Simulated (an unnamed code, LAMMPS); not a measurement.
# Squeezing and shearing amorphous 75SiO2-25GeO2 (mol %) (96 atoms): runs compared

How stiff is amorphous 75SiO2-25GeO2 (mol %) (96 atoms), and how do its levels respond to strain?

Computed with the unnamed code: Kohn-Sham DFT, PBE, PAW (set soft_2), plane waves.

### 1. The cell as built

The cell holds 96 atoms: 24 Si, 8 Ge and 64 O. Its edges and angles: a = 11.368 Å, b = 11.368 Å, c = 11.368 Å, α = 90.0°, β = 90.0°, γ = 90.0°. 96 atoms (24 Si, 8 Ge, 64 O) placed at random at 2.58 g/cm³, melted at 5000 K for 10 ps at fixed volume with the Morse and Coulomb pair potential with partial charges (Pedone, Malavasi, Menziani, Cormack and Segre, J. Phys. Chem. B 110, 11780 (2006)). Quenched from 5000 K to 300 K at 50 K/ps and fixed volume, held 5 ps, then minimised at fixed cell.

Limits known from the start: The quench rate of 50 K/ps is many orders above laboratory rates, so the cell is likely richer in defects and strain than a real sample. The starting topology of bonds comes from the classical model, and needn't be the one that DFT or experiment would give. The Brillouin zone is sampled at Γ only.

### 2. The reference run

The reference is a single point at the end of the relaxation.

Every strained cell starts from the geometry of this run, and its atoms are relaxed with the cell held.

Its input, with most atom lines left out:

```yaml
crystal:
  lattice:
    - [10.85334, 0.00255, 0.17512]
    - [0.00255, 11.33462, -0.11138]
    - [0.17512, -0.11138, 11.53826]
  atoms:
    - { symbol: Si, position: [0.11854, 0.82202, 0.60392] }
    - { symbol: Si, position: [0.63648, 0.48431, 0.95332] }
    - { symbol: Si, position: [0.33397, 0.20593, 0.05133] }
    - { symbol: Si, position: [0.27794, 0.69175, 0.0009] }
    - { symbol: Si, position: [0.8754, 0.60716, 0.32473] }
    - { symbol: Si, position: [0.4517, 0.95485, 0.60693] }
    - { symbol: Si, position: [0.57798, 0.28152, 0.37691] }
    [... atom lines 8 to 96 left out ...]
kpoints:
  mp_grid: { grid: [1, 1, 1] }
hamiltonian:
  xc: pbe
scf:
  occupations: { method: gaussian, width: 0.05 }
output:
  forces: true
  stress: true
  populations: true
  dos:
    method: { smearing: { sigma: 0.1 } }
    de: 0.1
    projected: { site_lists: { Ge: [Ge], O: [O], Si: [Si] } }
  eigenvalues: true
  write_density: true
  write_potential: true
  volumetric_format: npy
```

- free energy per atom: -895.9191 eV/atom
- r.m.s. force component: 0.00301 eV/Å
- pressure: -0.01219 GPa

Filled and empty levels are parted by 4.13 eV (at Γ alone); a semilocal functional tends to put such gaps too low. In a disordered cell it changes from sample to sample, and tail or defect levels can set it.

### 3. The runs

Each row is one run, on 4 threads of Intel Xeon Platinum 8488C (Sapphire Rapids), shared host. The free energy is the program's total, comparable only between runs with the same functional, potentials and atoms.

```
                                 run  atoms    outcome  ionic steps, all passes  free energy (eV)     time  host memory (GiB)
           Single point at the start     96  converged                        -        -86002.614     15 s                2.0
              Cell and atoms relaxed     96  converged                       16        -86008.238  2.6 min                2.1
Single point at the relaxed geometry     96  converged                        -        -86008.238     15 s                2.0
                         Volume -3 %     96  converged                        5        -86008.052     45 s                1.9
                         Volume +3 %     96  converged                        5        -86008.046     48 s                2.1
                         Volume -6 %     96  converged                        6        -86007.481     55 s                1.9
                         Volume +6 %     96  converged                        6        -86007.467     58 s                2.1
                        Volume -10 %     96  converged                        9        -86006.117     82 s                1.9
            Stretched by 1 % along x     96  converged                        4        -86008.199     48 s                2.0
           Compressed by 1 % along x     96  converged                        4        -86008.200     42 s                2.0
                Sheared by 2 % in xy     96  converged                        5        -86008.184     52 s                2.0
```

In some runs the program notes that the SCF threshold is loose for the stress.

### 4. Pressure against volume

Atoms are relaxed at each volume, in the scaled cell.

```
volume change (%)  volume (Å³/atom)  energy change (meV/atom)  pressure (GPa)  largest move on relaxing (Å)  bonds  gap (eV)
              -10            13.303                     22.10            4.88                          0.55    128                4.28
               -6            13.894                      7.89            2.91                          0.36    128                4.25
               -3            14.337                      1.94            1.46                          0.18    128                4.20
               +0            14.781                      0.00           -0.01                             -    128                4.13
               +3            15.224                      2.01           -1.49                          0.15    128                4.05
               +6            15.667                      8.04           -2.96                          0.30    128                3.95
```

### 5. Uniaxial strain and shear

Stress (GPa, compression positive) less that of the relaxed cell, atoms relaxed:

```
                   strain      xx      yy      zz      xy  energy change (meV/atom)
 stretched by 1 % along x  -0.908  -0.257  -0.264  -0.017                      0.41
compressed by 1 % along x   0.911   0.259   0.260   0.013                      0.40
     sheared by 2 % in xy  -0.056  -0.020  -0.050  -0.638                      0.56
```

### 6. What came out

The bulk modulus, from the slope of pressure against ln V over the three points nearest the relaxed volume, is 49.0 GPa; between neighbouring points the slope runs 45, 46, 48, 50 and 51 GPa from the smallest volume up, without a steady fall, so no pressure derivative is given. At -10 % some atom moved by over 0.5 Å on relaxing, so that point may sit in another local minimum. The gap goes from 4.28 eV at the smallest volume to 3.95 eV at the largest, -2.0 eV per unit of ln V by a straight line, on the run's k-points. In the Cartesian axes of the cell, finite differences give C11 = 90.9, C12 = 25.8, C13 = 26.2 and C66 = 31.9 GPa (the shear of 2 % is the engineering strain, εxy = 0.01). The mean of C11, C12 and C13, which equals the bulk modulus in a cubic or isotropic solid, is 47.7 GPa: it agrees with the bulk modulus within 10 %. For an isotropic solid C66 would equal (C11 − C12)/2 = 32.6 GPa; so small a sample needn't be isotropic, and C66 rests on one shear. With the bulk modulus and C66 as K and G, Young's modulus would be about 79 GPa and Poisson's ratio 0.23.

**Limits.** Strains are finite and relaxations stop at the force tolerance of the input, which can leave moduli too stiff; they are those of a static cell at zero temperature. Volumes are changed with the cell's shape held, so in an anisotropic solid the modulus lies over the one under free hydrostatic load. The program notes that the SCF threshold of the relaxations is loose for the stress.

The DFT runs together took 10 min of wall time.

[Logs are printed without paths, hosts, clocks, repeated set-up lines and the standing remarks that a program may print on its own settings, such as how far it seeks lower states.]

[Hosts, paths, dates, database ids (printed as entryN), source tags and the programs' standing remarks are cut or masked in the printed files.]
